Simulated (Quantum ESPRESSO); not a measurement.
# K K-edge XANES of K4Br2O (I4/mmm), part 2 of 5

How do site, polarisation and core hole shape the K K edge of K4Br2O (I4/mmm)?

Quantum ESPRESSO 7.5; X-ray absorption near-edge structure, plane-wave PAW LDA, one-electron final states by a Lanczos continued fraction.

So far. Step 5 (Spectrum without a core hole, K atom 5): Main maxima below 30 eV (height): 5.1 eV (1.39), 14.7 eV (1.82), 15.9 eV (1.84), 22.0 eV (1.30), 24.3 eV (1.20) and 29.9 eV (1.38). 

### Step 6. Another broadening

The final state's lifetime shortens with energy, so measured features broaden above the edge; the saved Lanczos coefficients are redrawn with a width that grows.

The input, xspectra_plot.in:

```
&input_xspectra
   calculation='xanes_dipole', edge='K'
   prefix='x', outdir='tmp', xiabs=4, xe0=4.3189
   xonly_plot=.true., x_save_file='xanes.sav'
   xniter=3000, xcheck_conv=20, xerror=0.005
   xcoordcrys=.false., xepsilon(1)=1, xepsilon(2)=0, xepsilon(3)=0
/
&plot
   xnepoint=413, xemin=-10, xemax=45, terminator=.true., cut_occ_states=.true.
   gamma_mode='variable', gamma_energy(1)=4, gamma_energy(2)=25, gamma_value(1)=0.37, gamma_value(2)=2.5
/
&pseudos
   filecore='../K.wfc'
/
&cut_occ
   cut_desmooth=0.1, cut_stepl=0.05, cut_stepu=0.05, cut_ierror=1e-5
/
6 6 6 0 0 0
```

Command:

```bash
> OMP_NUM_THREADS=1 xspectra.x -in xspectra_plot.in > xspectra_plot.out
```

Output:

```text
     [... banner and references ...]
Reading input_file
     -------------------------------------------------------------------------

     calculation: xanes_dipole

     xonly_plot: TRUE
        => only the spectrum plot

     main plot parameters:
        cut_occ_states: TRUE
        gamma_mode:  variable
        -> first, constant up to point ( 4.00, 0.37) [eV]
        -> then, linear up to point (25.00, 2.50) [eV]
        -> finally, constant up to xemax
        xemin [eV]: -10.00
        xemax [eV]:  45.00
        xnepoint:  413
[...]
xemin [eV]: -10.00
        xemax [eV]:  45.00
        xnepoint:  413
        energy-dependent broadening parameter:
         -> first, constant up to point ( 4.00, 0.37) [eV]
         -> then, linear up to point (25.00, 2.50) [eV]
         -> finally, constant up to xemax
        Core level energy [eV]:  -3608.
         (from electron binding energy of neutral atoms in X-ray data booklet)

     Cross-section successfully written in xanes.dat

     -------------------------------------------------------------------------
                                END JOB XSpectra
     -------------------------------------------------------------------------
[key lines of the parts left out:]
Fermi level [eV]:   4.8398
```

Wall time 8 s (1 MPI rank of Intel Xeon 6975P-C (Granite Rapids), shared host); peak memory 0.05 GiB.

With a Lorentzian half width 0.37 eV up to 4 eV, rising linearly to 2.5 eV at 25 eV (counted from xe0, 0.4 eV below the zero used here), the maxima are 5.1 eV (1.37), 8.7 eV (0.93) and 15.5 eV (1.50).

### Step 7. Supercell without a hole, the energy reference

The photon energy needs a difference of total energies, so the cell and mesh of the coming hole run are first run without a hole.

The input, scf.in:

```
&control
   calculation='scf', prefix='x', pseudo_dir='../pp', outdir='tmp', tprnfor=.true.
/
&system
   ibrav=0, nat=14, ntyp=3, nbnd=60
   ecutwfc=49, ecutrho=360
   occupations='fixed'
/
&electrons
   conv_thr=1.4e-07, electron_maxstep=120
   mixing_beta=0.5
/
ATOMIC_SPECIES
Br 1.0 Br.lda-n-kjpaw.UPF
K 1.0 K.lda-spn-kjpaw.UPF
O 1.0 O.lda-n-kjpaw.UPF
CELL_PARAMETERS angstrom
  5.14500000 -5.14500000 0.00000000
  5.14500000 5.14500000 0.00000000
  -2.57250000 2.57250000 8.26350000
ATOMIC_POSITIONS crystal
Br   0.64610000 0.00000000 0.29220000
Br   0.14610000 0.50000000 0.29220000
Br   0.35390000 0.00000000 0.70780000
Br   0.85390000 0.50000000 0.70780000
K    0.84470000 0.00000000 0.68940000
K    0.34470000 0.50000000 0.68940000
K    0.15530000 0.00000000 0.31060000
K    0.65530000 0.50000000 0.31060000
K    0.25000000 0.25000000 0.00000000
K    0.75000000 0.75000000 0.00000000
K    0.75000000 0.25000000 0.00000000
K    0.25000000 0.75000000 0.00000000
O    0.00000000 0.00000000 0.00000000
O    0.50000000 0.50000000 0.00000000
K_POINTS automatic
3 3 3 0 0 0
```

Command:

```bash
> OMP_NUM_THREADS=1 mpirun --oversubscribe --bind-to none -np 4 pw.x -nk 4 -in scf.in > scf.out
```

Output:

```text
     [... banner and references ...]
[banner, memory and clock lines left out]
Found identity + ( -0.5000  0.5000  0.0000) symmetry
     This is a supercell, fractional translations are disabled
     using ibrav=0 with symmetry is DISCOURAGED, use correct ibrav instead

     G-vector sticks info

     bravais-lattice index     =            0
     lattice parameter (alat)  =      13.7499  a.u.
     unit-cell volume          =    2952.3061 (a.u.)^3
     number of atoms/cell      =           14
[...]
Forces acting on atoms (cartesian axes, Ry/au):

     atom    1 type  1   force =     0.00000000    0.00000000   -0.00414673
     atom    2 type  1   force =     0.00000000    0.00000000   -0.00414712
     atom    3 type  1   force =     0.00000000    0.00000000    0.00414673
[...]
atom   13 type  3   force =     0.00000000    0.00000000   -0.00000000
     atom   14 type  3   force =     0.00000000    0.00000000    0.00000000

     Total force =     0.014261     Total SCF correction =     0.000730

     XML data file, charge density, pseudopotentials, collected wavefunctions
[key lines of the parts left out:]
!    total energy              =   -1752.40390021 Ry
convergence has been achieved in  14 iterations
```

It took 60 s on 4 MPI ranks; peak memory 0.57 GiB; 4 min of CPU time.

Reference energy: -418178.912 eV with the cores included.

### Step 8. The atom with a core hole

The frozen core must hold the hole, so the absorber gets a data set of its own.

The input, K.lda-spn-kjpaw-1sch.ld1.in:

```
&input
   title='K', zed=19., rel=1, iswitch=3, dft='PZ',
   config='1s1 2s2 2p6 3s2 3p6 4s2 4p0 3d-1'
/
&inputp
   file_pseudopw='K.lda-spn-kjpaw-1sch.UPF', author='',
   lpaw=.true.,
   pseudotype=3,
   lloc=-1,
   rcloc=1.5,
   which_augfun='PSQ',
   rmatch_augfun_nc=.true.,
   nlcc=.true.,
   new_core_ps=.true.,
   rcore=1.0,
   tm=.true.,
   zval=10,
   lgipaw_reconstruction=.true., use_paw_as_gipaw=.true.
/
6
3S  1  0  2.00  0.00  1.20  1.30  0.0
4S  2  0  2.00  0.00  1.20  1.30  0.0
3P  2  1  6.00  0.00  1.40  1.60  0.0
4P  3  1  0.00  0.00  1.40  1.60  0.0
3D  3  2  0.00  0.05  1.20  1.70  0.0
3D  3  2  0.00  1.00  1.20  1.70  0.0
```

Command:

```bash
> ld1.x < K.lda-spn-kjpaw-1sch.ld1.in > K.lda-spn-kjpaw-1sch.ld1.out
```

Output:

```text
     [... banner and references ...]
PAW data will be used for GIPAW calculation
     --------------------------- All-electron run ----------------------------

     K
     scalar relativistic calculation

     atomic number is 19.00
     dft =PZ   lsd =0 sic =0 latt =0  beta=0.20 tr2=1.0E-14
     Exchange-correlation= PZ
                           (   1   1   0   0   0   0   0)
     mesh =1165 r(mesh) = 100.03909 a.u. xmin = -7.00 dx = 0.01250
     1 Ry =  13.60569312 eV, c = 137.03599908

     n l     nl                  e(Ry)          e(Ha)          e(eV)
     1 0     1S 1( 1.00)      -273.5519      -136.7759     -3721.8631
     2 0     2S 1( 2.00)       -29.3944       -14.6972      -399.9318
     2 1     2P 1( 6.00)       -24.6021       -12.3011      -334.7288
[...]
final scf error:  6.8E-15 reached in  24 iterations

     Etot =    -935.527622 Ry,    -467.763811 Ha,  -12728.501734 eV

     Ekin =     939.304070 Ry,     469.652035 Ha,   12779.882925 eV
     Encl =   -2274.303236 Ry,   -1137.151618 Ha,  -30943.471893 eV
     Eh   =     453.086827 Ry,     226.543413 Ha,    6164.560319 eV
     Exc  =     -53.615283 Ry,     -26.807641 Ha,    -729.473085 eV

     normalization and overlap integrals

     s(1S/1S) =  1.000000  <r> =   0.0800  <r2> =    0.0086  r(max) =   0.0526
     s(1S/2S) = -0.001658
     s(1S/3S) = -0.000583
     s(1S/4S) = -0.000163
     s(2S/2S) =  1.000000  <r> =   0.3734  <r2> =    0.1651  r(max) =   0.3067
[...]
s(2P/2P) =  1.000000  <r> =   0.3297  <r2> =    0.1344  r(max) =   0.2480
     s(2P/3P) = -0.000256
     s(2P/4P) = -0.000056
     s(3S/3S) =  1.000000  <r> =   1.1785  <r2> =    1.6054  r(max) =   1.0056
[...]
Etot =    -935.527622 Ry,    -467.763811 Ha,  -12728.501734 eV

     Ekin =     939.304070 Ry,     469.652035 Ha,   12779.882925 eV
     Encl =   -2274.303236 Ry,   -1137.151618 Ha,  -30943.471893 eV
     Eh   =     453.086827 Ry,     226.543413 Ha,    6164.560319 eV
     Exc  =     -53.615283 Ry,     -26.807641 Ha,    -729.473085 eV

     normalization and overlap integrals

[...]
s(2S/4S) = -0.000089
     s(2P/2P) =  1.000000  <r> =   0.3297  <r2> =    0.1344  r(max) =   0.2480
     s(2P/3P) = -0.000256
     s(2P/4P) = -0.000056
     s(3S/3S) =  1.000000  <r> =   1.1785  <r2> =    1.6054  r(max) =   1.0056
     s(3S/4S) = -0.000048
     s(3P/3P) =  1.000000  <r> =   1.2730  <r2> =    1.9160  r(max) =   1.0440
     s(3P/4P) = -0.000031
     s(4S/4S) =  1.000000  <r> =   4.0234  <r2> =   18.5907  r(max) =   3.3806
     s(4P/4P) =  1.000000  <r> =   5.2998  <r2> =   32.6341  r(max) =   4.3408

     ------------------------ End of All-electron run ------------------------

     ---------------------- Testing the pseudopotential ----------------------

     K
     scalar relativistic calculation

     atomic number is 19.00   valence charge is 10.00
     dft = SLA  PZ   NOGX NOGC   lsd =0 sic =0 latt =0  beta=0.20 tr2=1.0E-14
     mesh =1165 r(mesh) = 100.03909 xmin = -7.00 dx = 0.01250

     n l     nl             e AE (Ry)        e PS (Ry)    De AE-PS (Ry)
[...]
2 1     3P   1( 6.00)       -2.07823       -2.07820       -0.00002
     3 1     4P   1( 0.00)       -0.11045       -0.11045       -0.00000

     eps = 5.0E-16  iter =  4

     Etot =    -935.527622 Ry,    -467.763811 Ha,  -12728.501734 eV
     Etotps =  -114.838506 Ry,     -57.419253 Ha,   -1562.457474 eV

     Ekin =      89.151048 Ry,      44.575524 Ha,    1212.961797 eV
     Encl =    -206.899816 Ry,    -103.449908 Ha,   -2815.015405 eV
     Ehrt =      56.525621 Ry,      28.262811 Ha,     769.070256 eV
     Ecxc =     -53.615359 Ry,     -26.807680 Ha,    -729.474122 eV
     (Ecc =      -1.267585 Ry,      -0.633793 Ha,     -17.246379 eV)

     ---------------------- End of pseudopotential test ----------------------
```

The job ended after 0.85 s (1 MPI rank; peak memory 0.12 GiB).

Removing the core electron and adding it to the valence shell costs the free atom 3613.5 eV.

### Step 9. Supercell with FCH, K atom 3

The holes are 7.3 Å apart. The excited electron is left out and a uniform background balances the charge.

scf.in, as its differences from that of step 7:

```diff
@@ -4,5 +4,6 @@
 &system
-   ibrav=0, nat=14, ntyp=3, nbnd=60
+   ibrav=0, nat=14, ntyp=4, nbnd=60
    ecutwfc=49, ecutrho=360
    occupations='fixed'
+   tot_charge=1
 /
@@ -14,2 +15,3 @@
 Br 1.0 Br.lda-n-kjpaw.UPF
+K0 1.0 K.lda-spn-kjpaw-1sch.UPF
 K 1.0 K.lda-spn-kjpaw.UPF
@@ -25,3 +27,3 @@
 Br   0.85390000 0.50000000 0.70780000
-K    0.84470000 0.00000000 0.68940000
+K0   0.84470000 0.00000000 0.68940000
 K    0.34470000 0.50000000 0.68940000
```

Command:

```bash
> OMP_NUM_THREADS=1 mpirun --oversubscribe --bind-to none -np 4 pw.x -nk 4 -in scf.in > scf.out
```

Output:

```text
     [... banner and references ...]
[banner, memory and clock lines left out]
using ibrav=0 with symmetry is DISCOURAGED, use correct ibrav instead

     G-vector sticks info

     bravais-lattice index     =            0
     lattice parameter (alat)  =      13.7499  a.u.
     unit-cell volume          =    2952.3061 (a.u.)^3
     number of atoms/cell      =           14
     number of atomic types    =            4
     number of electrons       =       112.00
     number of Kohn-Sham states=           60
     kinetic-energy cutoff     =      49.0000  Ry
     charge density cutoff     =     360.0000  Ry
     scf convergence threshold =      1.4E-07
     mixing beta               =       0.5000
     number of iterations used =            8  plain     mixing
     Exchange-correlation= SLA  PZ   NOGX NOGC
                           (   1   1   0   0   0   0   0)

     celldm(1)=  13.749891  celldm(2)=   0.000000  celldm(3)=   0.000000
     celldm(4)=   0.000000  celldm(5)=   0.000000  celldm(6)=   0.000000

     crystal axes: (cart. coord. in units of alat)
               a(1) = (   0.707107  -0.707107   0.000000 )
               a(2) = (   0.707107   0.707107   0.000000 )
               a(3) = (  -0.353553   0.353553   1.135700 )

     reciprocal axes: (cart. coord. in units 2 pi/alat)
               b(1) = (  0.707107 -0.707107  0.440257 )
               b(2) = (  0.707107  0.707107 -0.000000 )
               b(3) = ( -0.000000  0.000000  0.880514 )

     PseudoPot. #1 for Br:     Pseudo is Projector augmented-wave + core cor, Zval =  7.0

     ../pp/K.lda-spn-kjpaw-1sch.UPF
     Pseudo is Projector augmented-wave + core cor, Zval = 10.0
     Shape of augmentation charge: PSQ
[...]
iteration # 15     ecut=    49.00 Ry     beta= 0.50
     Davidson diagonalization with overlap
     ethr =  4.55E-10,  avg # of iterations =  5.2

     End of self-consistent calculation

          k = 0.0000 0.0000 0.0000 ( 17099 PWs)   bands (ev):

   -37.1088 -26.0612 -25.6930 -25.6335 -25.2160 -25.1760 -25.1760 -25.1390
   -20.0573 -20.0539 -19.7975 -11.6964 -11.5161 -11.4505 -11.3671 -10.7540
   -10.6011  -9.8423  -9.8106  -9.5743  -9.5086  -9.5070  -9.4507  -9.4188
    -9.2916  -9.2006  -9.1064  -9.1032  -9.0181  -9.0153  -9.0134  -8.9999
    -8.9511  -8.7887  -8.6752  -8.6744  -8.5036  -7.9663  -0.0094   0.0131
     0.0179   0.4403   0.4729   0.4823   0.4845   0.5473   0.5810   1.1012
     1.1199   1.1463   2.2044   2.5760   2.5945   3.7883   4.0241   4.0430
     4.2291   5.2633   5.4767   5.7124

     [... bands of 7 further k-points ...]

     highest occupied, lowest unoccupied level (ev):     4.0430    4.2291

!    total energy              =   -1757.84846425 Ry
     total all-electron energy =    -30470.391847 Ry
     estimated scf accuracy    <       0.00000003 Ry

     The total energy is the sum of the following terms:
     one-electron contribution =    -297.99994032 Ry
     hartree contribution      =     190.69619360 Ry
     xc contribution           =    -138.80851389 Ry
     ewald contribution        =    -409.43201400 Ry
     one-center paw contrib.   =   -1102.30418964 Ry

     convergence has been achieved in  15 iterations

     Forces acting on atoms (cartesian axes, Ry/au):

     atom    1 type  1   force =     0.00000000    0.00000000    0.02338851
     atom    2 type  1   force =     0.00000000    0.00000000   -0.00606634
     atom    3 type  1   force =     0.00000000    0.00000000    0.00222476
[...]
atom   13 type  4   force =     0.00000000    0.00000000   -0.09727904
     atom   14 type  4   force =     0.00000000    0.00000000   -0.00243711

     Total force =     0.119314     Total SCF correction =     0.000280

     XML data file, charge density, pseudopotentials, collected wavefunctions
```

Wall time 80 s (4 MPI ranks); peak memory 0.58 GiB.

Energy with the hole: -414570.801 eV, cores included.

[end of part 2 of 5]

[Banner, clock and machine lines of the logs are left out without a mark of their own.]

[Logs are printed without paths, hosts, clocks, repeated set-up lines and the standing remarks that a program may print on its own settings, such as how far it seeks lower states.]

[Hosts, paths, dates, database ids (printed as entryN), source tags and the programs' standing remarks are cut or masked in the printed files.]

[Lists of maxima count a maximum above −3 eV only where it reaches 4 % of the highest in the window and stands out from its surroundings by 2 % of it (1.5 % where it reaches 55 %); shoulders and weaker maxima are passed over, and of the rest the first, up to two pre-edge ones and the few strongest are named.]
